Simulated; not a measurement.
**The (100) face of fcc Au (8-atom slab): surface electronic structure**

Aim: the bands that angle-resolved photoemission would see on the (100) face of fcc Au (8-atom slab), and the vacuum level. Spin–orbit coupling is left out of the bands unless a step names it.

Method: DFT, PBEsol, plane-wave PAW, default files, scalar-relativistic.

### Step 1. The structure

The cell holds 8 atoms: 8 Au. Cell: a = 2.878 Å, b = 4.070 Å, c = 30.245 Å, α = 90.0°, β = 90.0°, γ = 135.0°. It derives from Au. How the cell was made: stoichiometric; both faces alike. Regions: L1, 1 atom (1 Au); L2, 1 atom (1 Au); L3, 1 atom (1 Au); mid, 2 atoms (2 Au); rest, 3 atoms (3 Au). Vacuum lies along c.

### Step 2. Relaxation

Levels and vacuum steps follow bond lengths, so the atoms are relaxed first. 2 atoms are held to stand for the bulk.

input.yaml reads:

```yaml
crystal:
  lattice:
    - [2.8779245994, 0.0, 0.0]
    - [-2.8779245994, 2.8779245994, 0.0]
    - [0.0, 0.0, 30.245]
  atoms:
    - { symbol: Au, position: [1.0, 1.0, 0.73549347] }
    - { symbol: Au, position: [1.0, 0.5, 0.668209621] }
    - { symbol: Au, position: [1.0, 1.0, 0.600925773] }
    - { symbol: Au, position: [1.0, 0.5, 0.533641924] }
    - { symbol: Au, position: [1.0, 1.0, 0.466358076] }
    - { symbol: Au, position: [1.0, 0.5, 0.399074227] }
    - { symbol: Au, position: [1.0, 1.0, 0.331790379] }
    - { symbol: Au, position: [1.0, 0.5, 0.26450653] }
kpoints:
  mp_grid: { grid: [14, 14, 1] }
scf:
  occupations: { method: fermi_dirac, width: 0.05 }
  n_extra_bands: 8
hamiltonian:
  xc: pbesol
  pseudopotentials: { kind: paw }
output:
  forces: true
  write_potential: true
  volumetric_format: []
relax:
  f_tol: 0.03
  max_steps: 45
  constraints: [{ sites: [3, 4] }]
```

Command:

```
$ dft run input.yaml --threads 4 --pin off --max-ram 12288MiB --backend cpu --events-out ev --progress --plain --runs-dir out
```

Numbers of over 12 decimals in the logs are rounded to 6 here.

The log of the run:

```text
scf.n_extra_bands = 8 over 76 filled bands (N_el = 152.0): the run solves 84 bands
Engine: dft, aarch64-unknown-linux-gnu
Pseudopotentials: kind: paw
Pseudopotential: Au, paw, valence charge 19, recommended cutoff 420 eV (normal), Au.paw
Functional definition: PBEsol
  exchange = pbesol_x
  correlation = pbesol_c
Crystal: 8 atoms, lattice volume = 250.503 Å³
Basis set: ecut = 420 eV, 4889 PW (Γ), exchange–correlation on 40×60×432 points (8 copies of the dense FFT grid, shifted against one another)
Bands: 84, of which v1, the nominal top of the filled ones, is band 76 counted from 1 (75 counted from 0)
Symmetry: 16 space group operations
Space group: P4/nmm (ITA 129), of the structure as read, at distance tolerance 6.3e-5 Å
k-points: 36 of 196
Non-local potential: Au, projectors of the file, l = 0: 3, l = 1: 2, l = 2: 2, l = 3: 1
PAW form: soft (Blöchl's): semilocal exchange-correlation on the pseudo side does not see the compensation charge
PAW frozen core: Au, regenerated for the run's functional, and the local potential with it (the file was generated under x = pbe(κ = 0.804, μ = 0.219515), c = pbe(β = 0.066725))
PAW one-centre angular grid: Au, 590 points (default); XC on 64 Gauss nodes
Initial density: superposition of atomic densities (neutral atoms: chi_scale 0, normalization atom), corrected by the library's trained network
Initial wavefunctions: pseudopotential atomic-orbital guess
Functional: x = pbesol(κ = 0.804, μ = 0.123457), c = pbesol(β = 0.046)
SCF iter   1: F=—  HF=-104055.620161 eV  |F-HF|=—  |Δ(HF+E_count)|=         —  Δρ=6.60e-3  dr2=1.59e0  ethr=1.77e-3  ⟨swp⟩=6.6  Hψ=11932  notcnv=0  defer=5
preconditioner: auto → LDOS  [metal: Δε(μ)=0.030 eV  Ē_g=7.272 eV  σ=0.050 eV  W_gap=0.15  n_scr=68 (ndim 8)  ℏωp=22.0 eV  f_vac=0.429  D(μ)=3.48/eV (n_scr^D=14)  β→1.0]
SCF iter   2: F=—  HF=-104055.566001 eV  |F-HF|=—  |Δ(HF+E_count)|=   5.42e-2  Δρ=3.31e-3  dr2=1.14e-1  ethr=1.05e-3  ⟨swp⟩=2.0  Hψ=3884  notcnv=0  defer=57
SCF iter   3: F=—  HF=-104055.562822 eV  |F-HF|=—  |Δ(HF+E_count)|=   3.18e-3  Δρ=1.93e-3  dr2=1.34e-2  ethr=7.48e-5  ⟨swp⟩=2.1  Hψ=4605  notcnv=0  defer=58
SCF iter   4: F=—  HF=-104055.560199 eV  |F-HF|=—  |Δ(HF+E_count)|=   2.62e-3  Δρ=5.18e-4  dr2=8.41e-4  ethr=8.79e-6  ⟨swp⟩=2.4  Hψ=5389  notcnv=0  defer=58
SCF iter   5: F=—  HF=-104055.560015 eV  |F-HF|=—  |Δ(HF+E_count)|=   1.85e-4  Δρ=8.36e-5  dr2=2.93e-5  ethr=5.54e-7  ⟨swp⟩=2.7  Hψ=5448  notcnv=0  defer=58
SCF iter   6: F=-104055.560009 eV  HF=-104055.560012 eV  |F-HF|=3.00e-6  |Δ(HF+E_count)|=   2.69e-6  Δρ=2.75e-5  dr2=4.48e-6  ethr=1.48e-8  ⟨swp⟩=13.5  Hψ=32125  notcnv=0
SCF 1 converged in 6 iterations: F = -104055.560009 eV  dr2 = 4.48e-6
  greatest PAW one-centre occupation: 1.001 electrons in one spin orbital (limit 2), on the Au atom at site 5 (counted from 0), in its partial waves of l = 0
relax step   1: F+E_penalty+E_count = -104055.56000887 eV  Δ(F+E_penalty+E_count) = +0.000e0 eV  max|allowed force component| = 1.391e-1 eV/Å  Δτ_max = 0.0000 Å  (6 SCF iters, dr2 threshold 2.25e-5 eV, accepted)
Initial density: handed on by an earlier stage of this run
Initial wavefunctions: those handed on with the density
iter 1 solved again at ethr=3.47e-5 eV; its pass at ethr=3.10e-3 eV (dr2=5.28e-2 eV) is discarded
SCF iter   1: F=—  HF=-104055.567329 eV  |F-HF|=—  |Δ(HF+E_count)|=         —  Δρ=3.30e-3  dr2=5.19e-2  ethr=3.47e-5  ⟨swp⟩=2.0  Hψ=11710  notcnv=0  defer=59
preconditioner: auto → LDOS  [metal: Δε(μ)=0.014 eV  Ē_g=7.326 eV  σ=0.050 eV  W_gap=0.07  n_scr=68 (ndim 8)  ℏωp=22.0 eV  f_vac=0.427  D(μ)=3.03/eV (n_scr^D=14)  β→1.0]
SCF iter   2: F=—  HF=-104055.564314 eV  |F-HF|=—  |Δ(HF+E_count)|=   3.01e-3  Δρ=2.09e-3  dr2=2.46e-2  ethr=3.42e-5  ⟨swp⟩=2.1  Hψ=5057  notcnv=0  defer=59
SCF iter   3: F=—  HF=-104055.558967 eV  |F-HF|=—  |Δ(HF+E_count)|=   5.35e-3  Δρ=4.54e-4  dr2=5.88e-4  ethr=1.62e-5  ⟨swp⟩=2.0  Hψ=4636  notcnv=0  defer=59
SCF iter   4: F=—  HF=-104055.558777 eV  |F-HF|=—  |Δ(HF+E_count)|=   1.90e-4  Δρ=8.27e-5  dr2=1.69e-5  ethr=3.87e-7  ⟨swp⟩=3.1  Hψ=6247  notcnv=0  defer=59
SCF iter   5: F=-104055.558774 eV  HF=-104055.558775 eV  |F-HF|=1.51e-7  |Δ(HF+E_count)|=   1.94e-6  Δρ=1.98e-5  dr2=1.08e-6  ethr=7.95e-10  ⟨swp⟩=13.1  Hψ=29161  notcnv=0
SCF 2 converged in 5 iterations: F = -104055.558774 eV  dr2 = 1.08e-6
  Residual-converged pass: ⟨swp⟩=1.0  Hψ=3168  notcnv=0  max |occ|·‖R‖ = 7.0e-9 eV (tolerance 1.0e-8 eV)  dr2=1.08e-6  dr2_onsite=7.66e-8  max |Δocc| = 6.6e-11
relax step   2: F+E_penalty+E_count = -104055.55877448 eV  Δ(F+E_penalty+E_count) = +1.234e-3 eV  max|allowed force component| = 1.672e-1 eV/Å  Δτ_max = 0.0721 Å  (5 SCF iters, dr2 threshold 1.21e-6 eV, rejected (line search))
SCF iter   1: F=—  HF=-104055.566307 eV  |F-HF|=—  |Δ(HF+E_count)|=         —  Δρ=1.77e-3  dr2=1.49e-2  ethr=1.01e-4  ⟨swp⟩=4.8  Hψ=6628  notcnv=0  defer=59
preconditioner: auto → LDOS  [metal: Δε(μ)=0.029 eV  Ē_g=7.338 eV  σ=0.050 eV  W_gap=0.15  n_scr=68 (ndim 8)  ℏωp=22.0 eV  f_vac=0.428  D(μ)=3.12/eV (n_scr^D=14)  β→1.0]
SCF iter   2: F=—  HF=-104055.565076 eV  |F-HF|=—  |Δ(HF+E_count)|=   1.23e-3  Δρ=1.14e-3  dr2=6.81e-3  ethr=9.81e-6  ⟨swp⟩=2.8  Hψ=5887  notcnv=0  defer=59
SCF iter   3: F=—  HF=-104055.563576 eV  |F-HF|=—  |Δ(HF+E_count)|=   1.50e-3  Δρ=2.64e-4  dr2=2.17e-4  ethr=4.48e-6  ⟨swp⟩=2.2  Hψ=4827  notcnv=0  defer=59
SCF iter   4: F=—  HF=-104055.563516 eV  |F-HF|=—  |Δ(HF+E_count)|=   6.03e-5  Δρ=4.33e-5  dr2=4.15e-6  ethr=1.43e-7  ⟨swp⟩=2.8  Hψ=5827  notcnv=0  defer=59
SCF iter   5: F=—  HF=-104055.563489 eV  |F-HF|=—  |Δ(HF+E_count)|=   2.66e-5  Δρ=1.13e-5  dr2=2.57e-7  ethr=2.73e-9  ⟨swp⟩=2.2  Hψ=5273  notcnv=0  defer=59
SCF iter   6: F=-104055.563489 eV  HF=-104055.563489 eV  |F-HF|=1.28e-8  |Δ(HF+E_count)|=   1.26e-7  Δρ=3.67e-6  dr2=4.12e-8  ethr=6.58e-11  ⟨swp⟩=11.9  Hψ=24983  notcnv=0
SCF 3 converged in 6 iterations: F = -104055.563489 eV  dr2 = 4.12e-8
relax step   3: F+E_penalty+E_count = -104055.56348910 eV  Δ(F+E_penalty+E_count) = -3.480e-3 eV  max|allowed force component| = 1.946e-3 eV/Å  Δτ_max = 0.0327 Å  (6 SCF iters, accepted)
NSCF: frozen V_eff on 36 k-points
the band table was solved once a step of the walk had ended and its energy, with any forces and stress, was formed, with the checks that follow a solve (14184 applications of the Hamiltonian). They found nothing against the state; the energy, forces and stress were not computed again (output.eigenvalues in the input reference)
WARN: The output density's exchange-correlation potential varies sharply where the density is thin. Do not read a vacuum level from v_tot or v_xc, or from such a field of the output density. On a cell that repeats whose density bears no net charge and no dipole along the vacuum's axis use v_es (v_loc + v_h of the components); under efield.dipole_correction with no amplitude use v_es + v_field, which holds any externa [...]
SCF converged after 6 iterations
Free energy (F): -104055.563489 eV
Harris-Foulkes:  -104055.563489 eV  (|F-HF|=1.28e-8)
Internal energy: -104055.539317 eV  (E = F + TS)
E sigma→0 (E₀):  -104055.551403 eV
Entropy (-TS):   -0.024172 eV (-3.022 meV/atom)
Fermi energy:    8.735007 eV
--- Per-component energies (eV) ---
  E_band       = -3441.085033
  E_kinetic    = 4836.343583
  E_local      = -285575.328295  (includes V_loc(G=0)·N_el)
  E_nonlocal   = 621.916346
  E_hartree    = 140890.048145
  E_xc         = -1810.348725
  E_vxc        = -2193.678827  (∫ρ·V_xc dr)
  E_paw        = -76526.624637  (= ΣΔE_a)
  E_vpaw       = -2910.422568  (= ΣTr[D̂ρ^β])
  E_aug_tail   = 0.011544  (compensation charges beyond the density's cutoff)
  E_ewald      = 113505.966889
  E_core_change = 2.475833  (= ΣΔE_core)
  E_smearing   = -0.024172  (= −TS)
  E_closure    = 0.000000  (closes the sum)
  Σ components = -104055.563489   (vs F -104055.563489, Δ=0.00e0)
--- Forces (eV/Å), atoms counted from 1 ---
  atom   1  Au     0.00000000     0.00000000     0.00002497
  atom   2  Au     0.00000000     0.00000000     0.00194636
  atom   3  Au     0.00000000     0.00000000    -0.00010176
  atom   4  Au     0.00000000     0.00000000     0.06030585
  atom   5  Au     0.00000000     0.00000000    -0.06030585
  atom   6  Au     0.00000000     0.00000000     0.00010176
  atom   7  Au     0.00000000     0.00000000    -0.00194636
  atom   8  Au     0.00000000     0.00000000    -0.00002497
  max |Σ_I F_I| component: 2.17e-19 eV/Å
--- Band table (eV; the first three rows and the last of 36) ---
  k-point 0: bands = [... 72 lower, 6.8799, 6.8799, 6.9009, 6.9080, 7.0865, 7.0865, 7.5403, 9.2504, ... 4 higher]
  k-point 1: bands = [... 72 lower, 6.7471, 6.8253, 6.8390, 6.9210, 6.9608, 7.0884, 8.0178, 9.5590, ... 4 higher]
  k-point 2: bands = [... 72 lower, 6.6076, 6.7123, 6.8386, 7.0167, 7.0412, 7.4259, 8.7568, 10.2653, ... 4 higher]
  k-point 35: bands = [... 72 lower, 10.1922, 10.1922, 11.3129, 11.3129, 12.6581, 12.6581, 13.6370, 13.6370, ... 4 higher]
--- Relaxed structure (3 steps of the walk, 2 accepted, 0 SCFs on fresh bases) ---
  F+E_penalty+E_count = -104055.56348910 eV   max|allowed force component| = 1.946e-3 eV/Å
  atoms:
    - { symbol: Au, position: [1.0, 1.0, 0.736093] }
    - { symbol: Au, position: [1.0, 0.5, 0.669292] }
    - { symbol: Au, position: [1.0, 1.0, 0.601470] }
    - { symbol: Au, position: [1.0, 0.5, 0.533642] }
    - { symbol: Au, position: [1.0, 1.0, 0.466358076] }
    - { symbol: Au, position: [1.0, 0.5, 0.398530] }
    - { symbol: Au, position: [1.0, 1.0, 0.330708] }
    - { symbol: Au, position: [1.0, 0.5, 0.263907] }
```

It took 25 s on 4 threads of Arm Neoverse V2, shared host; peak memory 1.2 GiB.

The steps of the relaxation:

```csv
step,energy less that of the first step (eV),largest force component (eV/Å)
1,0.0000,0.1391
2,0.0012,0.1672
3,-0.0035,0.0019
```

Relaxation step 2 was tried and not accepted.

Forces are held to the 16 operations that the run works with; a distortion that breaks them can't arise in this run.

The atoms that moved most (Å):

```csv
atom,dx,dy,dz,length
Au7,0.000,0.000,-0.033,0.033
Au2,0.000,0.000,0.033,0.033
Au8,0.000,0.000,-0.018,0.018
Au1,0.000,0.000,0.018,0.018
Au3,0.000,0.000,0.016,0.016
Au6,0.000,0.000,-0.016,0.016
```

Numbers from this step:

- free energy: -104055.5635 eV
- energy at zero smearing: -104055.5514 eV
- smearing term TS: 0.02417 eV
- Fermi energy: 8.735 eV
- symmetry operations: 16
- work function, upper face: 5.184 eV
- work function, lower face: 5.184 eV

The relaxation ends 0.4 meV an atom lower, with a largest force component of 0.0019 eV/Å on the free atoms.

### Step 3. Bands by layer

This is the main run. States are solved along the surface zone's path and weighed by where they lie along the normal, since photoemission sees the top layers.

input.yaml reads:

```yaml
crystal:
  lattice:
    - [2.8779245994, 0.0, 0.0]
    - [-2.8779245994, 2.8779245994, 0.0]
    - [0.0, 0.0, 30.245]
  atoms:
    - { symbol: Au, position: [1.0, 1.0, 0.7360927228] }
    - { symbol: Au, position: [1.0, 0.5, 0.6692915465] }
    - { symbol: Au, position: [1.0, 1.0, 0.6014695972] }
    - { symbol: Au, position: [1.0, 0.5, 0.533641924] }
    - { symbol: Au, position: [1.0, 1.0, 0.466358076] }
    - { symbol: Au, position: [1.0, 0.5, 0.3985304028] }
    - { symbol: Au, position: [1.0, 1.0, 0.3307084535] }
    - { symbol: Au, position: [1.0, 0.5, 0.2639072772] }
kpoints:
  mp_grid: { grid: [18, 18, 1] }
scf:
  occupations: { method: fermi_dirac, width: 0.05 }
  n_extra_bands: 9
hamiltonian:
  xc: pbesol
  pseudopotentials: { kind: paw }
output:
  forces: true
  write_potential: true
  volumetric_format: []
  efg: { contact_densities: true }
  dos:
    projected: true
    de: 0.05
    e_range: [-30, 12]
    method: { smearing: { sigma: 0.15, scheme: gaussian } }
  eigenstates:
    kpoints:
      - [0.5, 0.0, 0.0]
      - [0.45833333, 0.0, 0.0]
      - [0.41666667, 0.0, 0.0]
      - [0.375, 0.0, 0.0]
      - [0.33333333, 0.0, 0.0]
      - [0.29166667, 0.0, 0.0]
      # [... 29 more points ...]
      - [0.05555556, 0.05555556, 0.0]
      - [0.02777778, 0.02777778, 0.0]
    e_range: [-8.0, 4.0]
    unfold:
      supercell_matrix: [[1, 0, 0], [0, 1, 0], [0, 0, 1]]
      layers:
        axis: 3
        edges: [0.131654, 0.364619, 0.399288, 0.600712, 0.63538, 0.868346]
```

The log of the run:

```text
[...]
Au: output.efg is read without spin–orbit coupling, which moves field gradients at and beside such atoms by some per cent and up to a factor of two; PAW files take it under magnetization.noncollinear and magnetization.spin_orbit
[...]
Crystal: 8 atoms, lattice volume = 250.503 Å³
Basis set: ecut = 420 eV, 4889 PW (Γ), exchange–correlation on 40×60×432 points (8 copies of the dense FFT grid, shifted against one another)
Bands: 85, of which v1, the nominal top of the filled ones, is band 76 counted from 1 (75 counted from 0)
Symmetry: 16 space group operations
[...]
k-points: 55 of 324
[...]
SCF iter   1: F=—  HF=-104055.636330 eV  |F-HF|=—  |Δ(HF+E_count)|=         —  Δρ=6.66e-3  dr2=1.65e0  ethr=1.77e-3  ⟨swp⟩=6.5  Hψ=18268  notcnv=0  defer=16
[...]
SCF iter   8: F=-104055.572966 eV  HF=-104055.572966 eV  |F-HF|=1.03e-8  |Δ(HF+E_count)|=   8.44e-9  Δρ=2.78e-6  dr2=1.79e-8  ethr=6.58e-11  ⟨swp⟩=18.8  Hψ=41614  notcnv=0
SCF 1 converged in 8 iterations: F = -104055.572966 eV  dr2 = 1.79e-8
[...]
NSCF: frozen V_eff on 37 k-points
WARN: The input density's exchange-correlation potential varies sharply where the density is thin. Do not read a vacuum level from v_tot or v_xc, or from such a field of the output density. On a cell that repeats whose density bears no net charge and no dipole along the vacuum's axis use v_es (v_loc + v_h of the components); under efield.dipole_correction with no amplitude use v_es + v_field, which holds any external [...]
SCF converged after 8 iterations
Free energy (F): -104055.572966 eV
[...]
Internal energy: -104055.551200 eV  (E = F + TS)
E sigma→0 (E₀):  -104055.562083 eV
Entropy (-TS):   -0.021766 eV (-2.721 meV/atom)
Fermi energy:    8.709834 eV
[...]
--- Forces (eV/Å), atoms counted from 1 ---
  atom   1  Au     0.00000000     0.00000000    -0.00744470
  atom   2  Au     0.00000000     0.00000000    -0.00041185
  atom   3  Au     0.00000000     0.00000000     0.01089507
  atom   4  Au    -0.00000000     0.00000000     0.05990396
  atom   5  Au    -0.00000000    -0.00000000    -0.05990396
  atom   6  Au     0.00000000     0.00000000    -0.01089507
  atom   7  Au     0.00000000     0.00000000     0.00041185
  atom   8  Au     0.00000000     0.00000000     0.00744470
  max |Σ_I F_I| component: 8.67e-19 eV/Å
--- PAW observables at the nuclei: V_zz in 10²¹ V/m², potentials from the cell's mean, atoms counted from 1 ---
  atom   1  Au V_zz =    +9.988423   η = 0.0000   by run symmetry: allowed
            electrostatic potential = -16449.762569 V   contact ρ = 13062157.917088 e/Å³
  atom   2  Au V_zz =    -1.493441   η = 0.0000   by run symmetry: allowed
            electrostatic potential = -16449.305801 V   contact ρ = 13062087.692666 e/Å³
  atom   3  Au V_zz =    +0.502673   η = 0.0000   by run symmetry: allowed
            electrostatic potential = -16449.261523 V   contact ρ = 13062094.691921 e/Å³
  atom   4  Au V_zz =    -0.483766   η = 0.0000   by run symmetry: allowed
            electrostatic potential = -16449.246932 V   contact ρ = 13062100.348487 e/Å³
  atom   5  Au V_zz =    -0.483766   η = 0.0000   by run symmetry: allowed
            electrostatic potential = -16449.246932 V   contact ρ = 13062100.348487 e/Å³
  atom   6  Au V_zz =    +0.502673   η = 0.0000   by run symmetry: allowed
            electrostatic potential = -16449.261523 V   contact ρ = 13062094.691921 e/Å³
  atom   7  Au V_zz =    -1.493441   η = 0.0000   by run symmetry: allowed
            electrostatic potential = -16449.305801 V   contact ρ = 13062087.692666 e/Å³
  atom   8  Au V_zz =    +9.988423   η = 0.0000   by run symmetry: allowed
            electrostatic potential = -16449.762569 V   contact ρ = 13062157.917088 e/Å³
--- Band table (eV; the first three rows and the last of 55) ---
  k-point 0: bands = [... 72 lower, 6.8742, 6.8742, 6.8961, 6.9026, 7.0757, 7.0757, 7.5327, 9.2492, ... 5 higher]
  k-point 1: bands = [... 72 lower, 6.8343, 6.8453, 6.8572, 6.8721, 6.9334, 7.0796, 7.8617, 9.4421, ... 5 higher]
  k-point 2: bands = [... 72 lower, 6.6568, 6.7595, 6.7957, 6.9933, 7.0609, 7.1561, 8.4106, 9.9203, ... 5 higher]
  k-point 54: bands = [... 72 lower, 10.1809, 10.1809, 11.3062, 11.3062, 12.6501, 12.6501, 13.6229, 13.6229, ... 5 higher]
```

Run time: 27 s. Hardware: 4 threads; peak memory 1.4 GiB; 1.8 min of CPU time.

Reading the cycles: dr2 is the Hartree energy of the density residual (eV), the measure of convergence; HF is the Harris–Foulkes estimate of the energy, which meets the free energy F at convergence.

Numbers from this step:

- free energy: -104055.5730 eV
- energy at zero smearing: -104055.5621 eV
- smearing term TS: 0.02177 eV
- Fermi energy: 8.710 eV
- zero of energy: Fermi level
- share of occupied states in no projected shell: 0.0143 of the occupied states in the window
- DOS at the Fermi level: 2.539 states/eV/cell
- work function, upper face: 5.221 eV
- work function, lower face: 5.221 eV

A(k,E), total over k along the path and E. Zero: Fermi level.

Ten even steps from '0' (0.1 eV⁻¹) to '9' (12.7 eV⁻¹), each cell a mean:
```
110000000001111100111000000011
010000000001000100110000000010
110000000000000100120000000000
000000000000101100110000000010
001000010000112000110000100001
000000000000231110110000000002
011100000000342101110000000003
110111011101222111111110111012
432111122111211211111111211122
874333566545443444554345665454
688435666557666666656556665666
558756677665554468545666766655
345976778854434476654678787544
223587565566555643566665655665
123358656799777643566786567987
223555655688998654357766567889
234674333445556654456653334455
445775222232223556555542223222
556635423432222467654343234322
664212444322233434553234443222
321111232213333111112212322233
000011111112111000000111111121
```
Columns: k along the path (Å⁻¹) from 0 to 6.17 (not evenly spaced); rows upwards: E (eV) from -7.7 to 2.76.

(Continued in part 2 of 2.)

[Logs are printed without paths, hosts, clocks, repeated set-up lines and the standing remarks that a program may print on its own settings, such as how far it seeks lower states.]

[Hosts, paths, dates, database ids (printed as entryN), source tags and the programs' standing remarks are cut or masked in the printed files.]

[Maps of the electrostatic potential energy from the program leave out the sawtooth potential of an applied field or a dipole correction, so their vacuum need not be flat; work functions include it.]
